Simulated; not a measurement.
# Re (P6_3/mmc, 2 atoms in the cell): mode 5 E2g against volume, fitted and tested on a withheld row

System: Re (P6_3/mmc, 2 atoms in the cell), 2 Re in the cell. From the study “Re (P6_3/mmc, 2 atoms in the cell): zone-centre modes under pressure”.

Method: DFT PBEsol, scalar-relativistic, plane waves, PAW; PAW set soft_1. Settings shared by all rows: cutoff 420 eV. These are harmonic frequencies at zero temperature: anharmonic shifts, linewidths and thermal expansion are left out. Spin-orbit coupling is left out, which can matter for the heavy elements here. The PAW files were made for PBE; the program adapts parts of them to the functional of the run, but their partial waves stay those of PBE, an approximation that was not tested in this session. Only the zone centre was solved, so an instability at another wavevector cannot show here.

Each mode is tracked from rest by its pattern, and modes that stay within 0.3 cm⁻¹ of each other stand once; imaginary frequencies occur in the series; shape and atoms are relaxed in each cell where symmetry leaves them free; all runs use 18×18×12 k points and Methfessel-Paxton smearing of 0.2 eV.

The table, with one value held back:

| volume (Å³/atom) | mode 5 E2g (cm⁻¹) |
| --- | --- |
| 13.097 | 142.37 |
| 13.388 | 138.29 |
| 13.679 | 133.50 |
| 13.97 | 128.18 |
| 14.261 | ? |
| 14.406 | 119.84 |
| 14.552 | 117.09 |
| 14.843 | 111.77 |
| 15.134 | 106.73 |
| 15.425 | 102.01 |

**Question.** Fit the rows given and predict the mode 5 E2g at volume = 14.261 Å³/atom.

**Law.** A mode obeys ln ω = const − γ ln V where its Grüneisen parameter γ is constant; over this range γ drifts, so a cubic in u = ln(V/14.406) is fitted. In symbols, ln ω = c0 + c1 u + c2 u² + c3 u³, with mode 5 E2g in cm⁻¹.

**Fit.** Least squares on 9 rows gives c0 = 4.7864, c1 = -2.283, c2 = -2.7295 and c3 = 23.9661.

| volume (Å³/atom) | ln ω | computed | fit | computed − fit |
| --- | --- | --- | --- | --- |
| 13.097 | 4.9584 | 142.37 | 142.365 | 0.005 |
| 13.388 | 4.9294 | 138.29 | 138.327 | -0.037 |
| 13.679 | 4.8941 | 133.50 | 133.483 | 0.017 |
| 13.97 | 4.8534 | 128.18 | 128.161 | 0.019 |
| 14.406 | 4.7862 | 119.84 | 119.869 | -0.029 |
| 14.552 | 4.7629 | 117.09 | 117.111 | -0.021 |
| 14.843 | 4.7164 | 111.77 | 111.763 | 0.007 |
| 15.134 | 4.6703 | 106.73 | 106.707 | 0.023 |
| 15.425 | 4.6251 | 102.01 | 102.030 | -0.020 |

At u = 0 the slope gives γ = −c1 = 2.28, and γ changes by −2 c2 = 5.46 per unit of ln V.

**Prediction.** At volume = 14.261 Å³/atom, the fit gives ln ω = 4.8092, so the law predicts 122.632 cm⁻¹. The computed value is 122.62 cm⁻¹, 0.012 below the prediction (under 0.1 % of it). The row lies between fitted rows, so this is an interpolation.

Measured cost of this study's runs, whether or not they are used above (PBEsol, Re, 2 atoms, cutoff 420 eV), all on 4 threads of Intel Xeon at 2.70GHz, shared host:

| run | k-mesh | runs | wall time |
| --- | --- | --- | --- |
| cell relaxation | 18×18×10 | 1 | 18 s |
| cell relaxation | 18×18×12 | 10 | 8.4 to 11 s each |
| DFPT phonons | 18×18×12 | 10 | 29 to 34 s each |

[Hosts, paths, dates, database ids (printed as entryN), source tags and the programs' standing remarks are cut or masked in the printed files.]
